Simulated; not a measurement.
# As_S in CaLa2S4 (I-42d), charge 0, part 2 of 2

One charge state (0) of a substitutional impurity in CaLa2S4 (I-42d), run in a cell of 28 host atoms with 1 S taken out and 1 As put in.

Plane-wave PAW DFT, PBEsol; relaxation and single points of a defect supercell.

So far: Starting point; Relaxation, PBEsol.

## (3) Levels and charges at this geometry

Level of this step: plane-wave PAW DFT, PBEsol; single point of a neutral defect supercell on the structure relaxed with PBEsol; PAW set soft_1.

This run also reports how far each state near the gap is spread, and the spin density at the nuclei.

Contents of q0_M1.point/input.yaml:

```yaml
crystal:
  checkpoint: "../q0_M1.relax.run"
  host: checkpoint
basis:
  ecutwfc: 420
  xc_grid: 2
hamiltonian:
  xc: pbesol
  pseudopotentials: { kind: paw, paw: { folder: soft_1 }, xc_functional: pbe }
kpoints:
  mp_grid: { grid: [2, 2, 2], shift: [0.5, 0.5, 0.5] }
magnetization:
  spin_polarized: true
  initial_magnetization: 1
  spin_locking: { lock_magnetization: hard }
scf:
  occupations: { method: fixed }
  max_iter: 60
output:
  forces: true
  eigenvalues: true
  charged_corrections:
    epsilon: [7.84, 7.84, 7.91]
    static_epsilon: [19.33, 19.33, 21.07]
    defect_position: [0.822549, 0.574633, 0.550557]
  eigenstates: { localisation: true }
  populations: true
  efg: {}
  band_densities: [{ bands: [v1, v1] }, { bands: [c1, c1] }]
  write_density: true
  write_potential: true
  volumetric_format: npy
  elf: true
checkpoint:
  read: "../q0_M1.relax.run"
  write: "../q0_M1.point.run"
  compress: false
  write_wavefunctions: false
  write_every: 100000
```

The run is started by

```
dft run input.yaml --threads 4 --pin off --max-ram 15073MiB --backend cpu --events-out ev --progress --plain --runs-dir out
```

Numbers of over 12 decimals in the logs are rounded to 6 here.

Log:

```text
[...]
crystal.checkpoint: the structure is that of <dir>, a `relax` run, at its step 6: its result, under pbesol at a charge of 0 e; 28 atoms read, 0 with a starting moment; crystal.structure_sha256 for this input is
La: projections on atomic orbitals take those of the free atom [Kr 4d10] 4f0 5s2 5p6 5d1 6s2, of charge +0.00 (hamiltonian.pseudopotentials.projection_atoms); the dataset's partial waves leave at most 1.9e-5 of an orbital's norm unspanned inside its sphere
La: output.efg is read without spin–orbit coupling, which moves field gradients at and beside such atoms by some per cent and up to a factor of two; PAW files take it under magnetization.noncollinear and magnetization.spin_orbit
[...]
Crystal: 28 atoms, lattice volume = 627.768 Å³
Basis set: ecut = 420 eV, 12245 PW (Γ), exchange–correlation on 120×120×120 points (8 copies of the dense FFT grid, shifted against one another)
Bands: 145, of which v1, the nominal top of the filled ones, is band 117 counted from 1 (116 counted from 0)
Symmetry: 1 space group operations
[...]
k-points: 4 of 8 (time reversal used)
[...]
Stability of the state it starts from, as read at its close in the collinear treatment: not read negative (Ritz values of 1 − χ₀K, real part plus size of imaginary part, from 1.1 to 1.6, by its mixing steps under no symmetry); [...]
Starting moments: Σ|m| = 1 μB on 28 of 28 sites; this step starts from the density that it was given
[...]
SCF iter   1: F=—  HF=-74612.954441 eV  |F-HF|=—  |Δ(HF+E_count)|=         —  Δρ=6.11e-7 (↑5.56e-7 ↓6.11e-7)  dr2=8.74e-9  dr2_m=1.68e-10  M=1.000 μB ∫|m|=1.044 μB  β_m=0.30  ethr=1.18e-11  ⟨swp⟩=3.6  Hψ=2909  notcnv=0
[...]
SCF iter   2: F=-74612.954441 eV  HF=-74612.954441 eV  |F-HF|=4.51e-10  |Δ(HF+E_count)|=  4.95e-10  Δρ=4.54e-7 (↑4.18e-7 ↓4.54e-7)  dr2=4.30e-9  dr2_m=9.59e-11  M=1.000 μB ∫|m|=1.044 μB  ethr=3.75e-12  ⟨swp⟩=8.0  Hψ=6121  notcnv=0
SCF 1 converged in 2 iterations: F = -74612.954441 eV  dr2 = 4.30e-9
[...]
SCF converged after 2 iterations
[...]
Magnetization: 1.0000 μB (117.0000 up, 116.0000 down)
Absolute magnetization: 1.0444 μB (∫|ρ↑−ρ↓|, with the PAW one-centre terms)
[...]
Per-site moments (μB) at R_I (Å): [(0.00188833, 1.175039), (0.00355535, 1.174769), (0.011738, 1.166579), [... 25 left out ...]
Free energy (F): -74612.954441 eV
[...]
Internal energy: -74612.954441 eV  (E = F + TS)
E sigma→0 (E₀):  -74612.954441 eV
Fermi energy:    9.405406 (↑ 9.405406, ↓ 9.296857) eV
[...]
--- Forces (eV/Å), atoms counted from 1 ---
  atom   1  Ca     0.00129531    -0.00169667     0.00048388
  atom   2  Ca    -0.00010257     0.00281430    -0.00150573
  atom   3  Ca    -0.00428671     0.00427782     0.00096208
  [... 2 atoms left out ...]
  atom   6  La     0.00280771     0.00283273     0.00446772
  [... 1 atom left out ...]
  atom   8  La    -0.00055528    -0.00074517     0.00162696
  atom   9  La     0.00479162    -0.00486982     0.00341916
  [... 2 atoms left out ...]
  atom  12  La     0.00103274     0.00089365    -0.00468868
  [... 3 atoms left out ...]
  atom  16  As    -0.00974378     0.00988509     0.00440428
  [... 1 atom left out ...]
  atom  18  S     -0.00240852    -0.00783401    -0.00059935
  atom  19  S      0.01102217    -0.00737412    -0.00125468
  [... 6 atoms left out ...]
  atom  26  S      0.00551653     0.00421095    -0.00530116
  [... 2 atoms left out ...]
  max |Σ_I F_I| component: 1.98e-5 eV/Å
--- PAW observables at the nuclei: V_zz in 10²¹ V/m², potentials from the cell's mean, atoms counted from 1 ---
  [... 2 lines on atoms farther from the defect left out ...]
  atom   2  Ca V_zz =    +1.498577   η = 0.5683   by run symmetry: allowed
            electrostatic potential = -2217.733920 V   contact ρ = 41547.939146 e/Å³   contact ρ_s (e/Å³): all electrons -0.013032, valence -0.009751
  atom   3  Ca V_zz =    +1.203544   η = 0.1985   by run symmetry: allowed
[...]
atom   6  La V_zz =    -6.627713   η = 0.6994   by run symmetry: allowed
[...]
atom   8  La V_zz =    +5.124668   η = 0.1520   by run symmetry: allowed
[...]
atom   9  La V_zz =    +2.044645   η = 0.4872   by run symmetry: allowed
[...]
atom  12  La V_zz =    -4.642545   η = 0.9622   by run symmetry: allowed
[...]
atom  16  As V_zz =   +29.122443   η = 0.0705   by run symmetry: allowed
[...]
atom  18  S  V_zz =    +4.624111   η = 0.0936   by run symmetry: allowed
[...]
atom  19  S  V_zz =    +1.253238   η = 0.6731   by run symmetry: allowed
[...]
atom  26  S  V_zz =    -2.123460   η = 0.5298   by run symmetry: allowed
[...]
--- Band table (eV; the first three rows and the last of 8) ---
[...]
[... further k-points left out ...]
--- Löwdin populations: 28 sites ---
  site symbol       q [e]    m [muB]
     0     Ca      8.3761     0.0009
     1     Ca      8.3743    -0.0000
     2     Ca      8.3739     0.0025
  [... 2 atoms left out ...]
     5     La     10.7116     0.1180
  [... 1 atom left out ...]
     7     La     10.7698     0.0544
     8     La     10.7759     0.0088
  [... 2 atoms left out ...]
    11     La     10.7857     0.0097
  [... 3 atoms left out ...]
    15     As     15.3969     0.4998
  [... 1 atom left out ...]
    17      S      6.3773     0.1509
    18      S      6.4365     0.0236
  [... 6 atoms left out ...]
    25      S      6.4169     0.0377
  [... 2 atoms left out ...]
  spilling = 0.006812 (of n_electrons = 233.000000)
--- Band densities, each state counted as filled ---
  window                                       electrons  max residual (eV)  cut levels
  bands: [v1, v1]                    1.000000 + 1.000000             3.3e-5           0
  bands: [c1, c1]                    1.000000 + 1.000000             4.4e-5           0
```

It took 15 s on 4 threads of Intel Xeon 6975P-C (Granite Rapids), shared host; peak memory 2.1 GiB.

States next to the filling edge at the first k-point, on the run's own zero (eigenstates.tsv). The participation number counts the atoms that a state is spread over, of 28; bands count from 0.

| spin | band | energy (eV) | occupation | participation | largest share on | share |
| --- | --- | --- | --- | --- | --- | --- |
| down | 110 | 8.431 | 1.00 | 17.3 | S24 | 0.10 |
| down | 111 | 8.558 | 1.00 | 16.3 | S25 | 0.11 |
| down | 112 | 8.577 | 1.00 | 17.8 | S27 | 0.09 |
| down | 113 | 8.694 | 1.00 | 14.8 | S23 | 0.11 |
| down | 114 | 9.068 | 1.00 | 5.7 | As16 | 0.40 |
| down | 115 | 9.282 | 1.00 | 4.9 | As16 | 0.42 |
| down | 116 | 9.866 | 0.00 | 4.7 | As16 | 0.42 |
| down | 117 | 11.354 | 0.00 | 18.4 | La10 | 0.09 |
| down | 118 | 11.485 | 0.00 | 18.8 | La10 | 0.10 |
| down | 119 | 11.585 | 0.00 | 17.0 | La10 | 0.10 |
| down | 120 | 11.607 | 0.00 | 17.8 | La5 | 0.10 |
| up | 111 | 8.539 | 1.00 | 16.6 | S25 | 0.11 |
| up | 112 | 8.561 | 1.00 | 18.5 | S27 | 0.09 |
| up | 113 | 8.687 | 1.00 | 15.2 | S23 | 0.11 |
| up | 114 | 8.960 | 1.00 | 6.3 | As16 | 0.37 |
| up | 115 | 9.167 | 1.00 | 5.2 | As16 | 0.41 |
| up | 116 | 9.375 | 1.00 | 5.1 | As16 | 0.39 |
| up | 117 | 11.338 | 0.00 | 18.4 | La6 | 0.09 |
| up | 118 | 11.473 | 0.00 | 19.0 | La10 | 0.10 |
| up | 119 | 11.567 | 0.00 | 17.1 | La10 | 0.10 |
| up | 120 | 11.596 | 0.00 | 18.0 | La5 | 0.10 |
| up | 121 | 11.640 | 0.00 | 16.9 | La11 | 0.11 |

Under PBEsol at the first k-point of a 2×2×2 shifted mesh, the highest filled state is spin up, spread over 5 of 28 atoms, and the lowest empty one, 0.49 eV above it, is spin down, spread over 5 of 28 atoms.

Valence electrons by atom (Löwdin), nearest atoms first, with the excess over far atoms of the same element, which can also hold differences between inequivalent host sites (the log counts sites from 0):

| atom | distance from the centre (Å) | electrons | excess |
| --- | --- | --- | --- |
| As16 | 0.16 | 15.397 | - |
| La6 | 2.91 | 10.712 | -0.012 |
| Ca2 | 2.92 | 8.374 | -0.002 |
| La8 | 2.97 | 10.770 | 0.046 |
| S18 | 3.10 | 6.377 | -0.071 |
| La9 | 3.11 | 10.776 | 0.052 |
| La12 | 3.11 | 10.786 | 0.062 |
| Ca3 | 3.13 | 8.374 | -0.002 |

The largest moments in the atoms' spheres: As16 0.34, S18 0.13, La6 0.04, S26 0.03, La8 0.03, S19 0.02 μB.

Isotropic hyperfine couplings from the contact spin densities (Fermi contact term with core polarisation, no dipolar part), the largest:

| atom | isotope | distance from the centre (Å) | contact spin density (e/Å³) | A (MHz) |
| --- | --- | --- | --- | --- |
| La6 | 139La | 2.91 | 1.46 | 137.4 |
| S18 | 33S | 3.10 | 0.529 | 26.9 |
| La8 | 139La | 2.97 | 0.270 | 25.5 |
| S26 | 33S | 3.20 | 0.241 | 12.3 |
| La9 | 139La | 3.11 | 0.0636 | 6.0 |
| La12 | 139La | 3.11 | -0.0582 | -5.5 |
| S19 | 33S | 3.26 | 0.0864 | 4.4 |
| La10 | 139La | 4.87 | 0.0209 | 2.0 |
| La11 | 139La | 4.91 | 0.0206 | 1.9 |
| S25 | 33S | 5.38 | 0.0365 | 1.9 |

Spin density in the ac plane at fractional y = 0.575, through the centre, with atoms of La and As and S within 0.45 Å of it.

Ten even steps from '_' (-0.002 e/Å³) to '@' (0.067 e/Å³), each cell a mean:
```
________________________________________________
________________________________________________
__________________________________......________
__________________________________......________
________________________________________________
____________________________________........____
__________________________________..::----::..__
__________________________________::--++==--..__
__________________________________::--++==::..__
____________________________________........____
____________________________________..____..____
____________________________________--====++::__
__________________________________..==%%@@##==..
__________________________________..::++##++--..
____________________________________..::::::::..
________________________________________......__
______________________________......____________
______________________________..::::..__________
__________________________________....__________
______________________________....______________
____________________________..::::..____________
____________________________......______________
______________________________..________________
________________________________________________
```
Columns run along a (8.5 Å), rows up along c (8.6 Å). Atoms in or near the plane, at fractional coordinates: La at (0.75, 0.88), As at (0.82, 0.55), S at (0.68, 0.21).

Valence density in the ac plane at fractional y = 0.575, through the centre, with atoms of La and As and S within 0.45 Å of it. It is the smooth field of the valence electrons, not physical close to the nuclei.

Values in e/Å³, 13 rows by 16 columns, each cell a mean:
```
 1  1  0  0  0  0  0  0  0  0  1  1  1  1  0  0
 0  0  0  0  0  0  0  0  0  0  1  2  2  1  0  0
 0  0  0  0  0  0  1  1  0  0  0  1  1  1  0  0
 0  0  0  0  0  0  0  0  0  0  0  0  0  0  0  0
 0  0  0  0  0  0  0  0  0  0  0  0  1  1  1  0
 0  0  0  0  0  0  0  1  1  0  0  1  6 20  3  0
 0  0  0  0  0  0  0  2  2  0  0  0  2  6  1  0
 0  0  0  0  0  0  0  0  0  0  0  0  0  0  0  0
 0  0  0  0  0  0  0  0  0  0  0  0  0  0  0  0
 2  1  0  0  0  0  0  0  0  1  1  1  1  0  0  1
 1  0  0  0  0  0  0  0  0  1  1  1  1  0  0  1
 0  0  0  0  0  0  0  0  0  0  1  1  0  0  0  0
 0  0  0  0  0  0  0  0  0  0  0  0  0  0  0  0
```
Columns run along a (8.5 Å), rows up along c (8.6 Å). Atoms in or near the plane, at fractional coordinates: La at (0.75, 0.88), As at (0.82, 0.55), S at (0.68, 0.21).

ELF in the ac plane at fractional y = 0.575, through the centre, with atoms of La and As and S within 0.45 Å of it. It is the smooth field of the valence electrons, not physical close to the nuclei.

Values, 13 rows by 16 columns, each cell a mean:
```
0.78 0.83 0.79 0.40 0.09 0.19 0.41 0.43 0.20 0.09 0.55 0.77 0.77 0.66 0.18 0.44
0.69 0.79 0.66 0.22 0.14 0.52 0.79 0.76 0.49 0.16 0.69 0.69 0.60 0.78 0.25 0.28
0.31 0.40 0.25 0.08 0.24 0.70 0.84 0.81 0.64 0.18 0.37 0.71 0.74 0.54 0.13 0.11
0.07 0.06 0.07 0.07 0.17 0.55 0.77 0.75 0.54 0.16 0.09 0.23 0.36 0.43 0.47 0.29
0.12 0.10 0.19 0.21 0.15 0.16 0.24 0.20 0.12 0.07 0.37 0.67 0.66 0.63 0.72 0.59
0.18 0.19 0.39 0.45 0.32 0.08 0.14 0.53 0.56 0.19 0.45 0.75 0.40 0.16 0.54 0.64
0.19 0.24 0.48 0.52 0.30 0.06 0.28 0.77 0.79 0.34 0.28 0.69 0.55 0.41 0.64 0.63
0.08 0.09 0.20 0.19 0.09 0.04 0.07 0.32 0.34 0.11 0.15 0.30 0.43 0.56 0.57 0.31
0.37 0.15 0.03 0.07 0.18 0.24 0.15 0.05 0.14 0.50 0.68 0.60 0.41 0.20 0.10 0.26
0.82 0.51 0.06 0.22 0.51 0.56 0.36 0.12 0.39 0.82 0.59 0.54 0.81 0.44 0.18 0.72
0.61 0.29 0.05 0.25 0.45 0.45 0.28 0.10 0.40 0.81 0.37 0.33 0.83 0.58 0.13 0.49
0.19 0.25 0.22 0.14 0.19 0.21 0.14 0.06 0.25 0.73 0.81 0.76 0.65 0.34 0.07 0.10
0.71 0.78 0.68 0.30 0.08 0.07 0.07 0.06 0.09 0.23 0.30 0.37 0.34 0.14 0.09 0.40
```
Columns run along a (8.5 Å), rows up along c (8.6 Å). Atoms in or near the plane, at fractional coordinates: La at (0.75, 0.88), As at (0.82, 0.55), S at (0.68, 0.21).

## (4) A series in k-mesh

Contents of q0_M1.s0/input.yaml:

```yaml
crystal:
  checkpoint: "../q0_M1.relax.run"
  host: checkpoint
basis:
  ecutwfc: 420
  xc_grid: 2
hamiltonian:
  xc: pbesol
  pseudopotentials: { kind: paw, paw: { folder: soft_1 }, xc_functional: pbe }
kpoints:
  mp_grid: { grid: [1, 1, 1] }
magnetization:
  spin_polarized: true
  initial_magnetization: 1
  spin_locking: { lock_magnetization: hard }
scf:
  occupations: { method: fermi_dirac, width: 0.01 }
  max_iter: 60
output:
  forces: true
  eigenvalues: true
  charged_corrections:
    epsilon: [7.84, 7.84, 7.91]
    static_epsilon: [19.33, 19.33, 21.07]
    defect_position: [0.822549, 0.574633, 0.550557]
checkpoint:
  read: "../q0_M1.relax.run"
  write: "../q0_M1.s0.run"
  compress: false
  write_wavefunctions: false
  write_every: 100000
```

Single points on the same structure, on Intel Xeon 6975P-C (Granite Rapids), shared host:

| setting | threads | energy less the last (eV) | largest force (eV/Å) | SCF cycles | time | peak memory (GiB) |
| --- | --- | --- | --- | --- | --- | --- |
| 1x1x1 Gamma | 4 | 3.2113 | 0.351 | 8 | 3.3 s | 0.95 |
| 1x1x1 quarter point | 4 | -0.0444 | 0.051 | 7 | 6 s | 1.3 |
| 1x1x1 zone corner | 4 | -2.6143 | 0.359 | 8 | 3.7 s | 1.3 |
| 2x2x2 Gamma | 4 | 0.0512 | 0.167 | 8 | 21 s | 2.8 |
| 3x3x3 Gamma | 4 | 0.0000 | 0.057 | 7 | 63 s | 3.2 |

From the caveats of place-levels on the PBEsol run of this state at a 2×2×2 shifted mesh, each cut to its opening words:

- charge 0 (1 μB): its displacements don't fall off away from the defect: farther atoms stand 0.012 Å off the host's places

## (5) Outcome

```json
{
 "charge": "0",
 "total moment": "1.00 μB, locked in the input",
 "energy gained in the first finished relaxation of this state as set up": "0.33 eV, from the randomly displaced start",
 "largest displacement from the ideal sites": "0.16 Å",
 "neighbours of As16": "S 2.95, La 2.95, Ca 2.96, La 2.97, La 3.04, La 3.06 Å",
 "move of As16 off its site": "0.16 Å",
 "highest filled state at the first k-point": "spin up, spread over 5 of 28 atoms",
 "lowest empty state at the first k-point": "0.49 eV above it, spin down, spread over 5 of 28 atoms",
 "largest moment in an atom's sphere": "0.34 μB on As16",
 "largest contact hyperfine coupling": "137 MHz (139La, La6)"
}
```

**Reading.** At charge 0 the cell relaxes by 0.33 eV from its start (a figure that depends in part on that start) in its first finished relaxation; after the last one (PBEsol) atoms stand up to 0.16 Å from the ideal sites; at the first k-point the highest filled state is spread over 5 of 28 atoms and the lowest empty one lies 0.49 eV above it. place-levels (PBEsol) holds charge 0 at 1 μB, and puts (0/−1) at 0.72 eV above the valence top, with a gap of 1.93 eV. The energy fell by 0.328 eV from the randomly displaced start; against the sites as typed, S18 ends farthest off, by 0.16 Å, once the mean shift is taken out. What this leaves open: the images are only 8.5 Å apart; PBEsol makes the gap too small and tends to spread out bound carriers; spin–orbit coupling, which can matter with heavy atoms, is left out.

[Logs are printed without paths, hosts, clocks, repeated set-up lines and the standing remarks that a program may print on its own settings, such as how far it seeks lower states.]

[Hosts, paths, dates, database ids (printed as entryN), source tags and the programs' standing remarks are cut or masked in the printed files.]

[A defect's name tells the site on which it was built; relaxed atoms can leave that site.]

[For some hosts the program warned that the k-mesh of the response run may be too coarse for force constants and the static dielectric constant; such warnings are not shown here.]
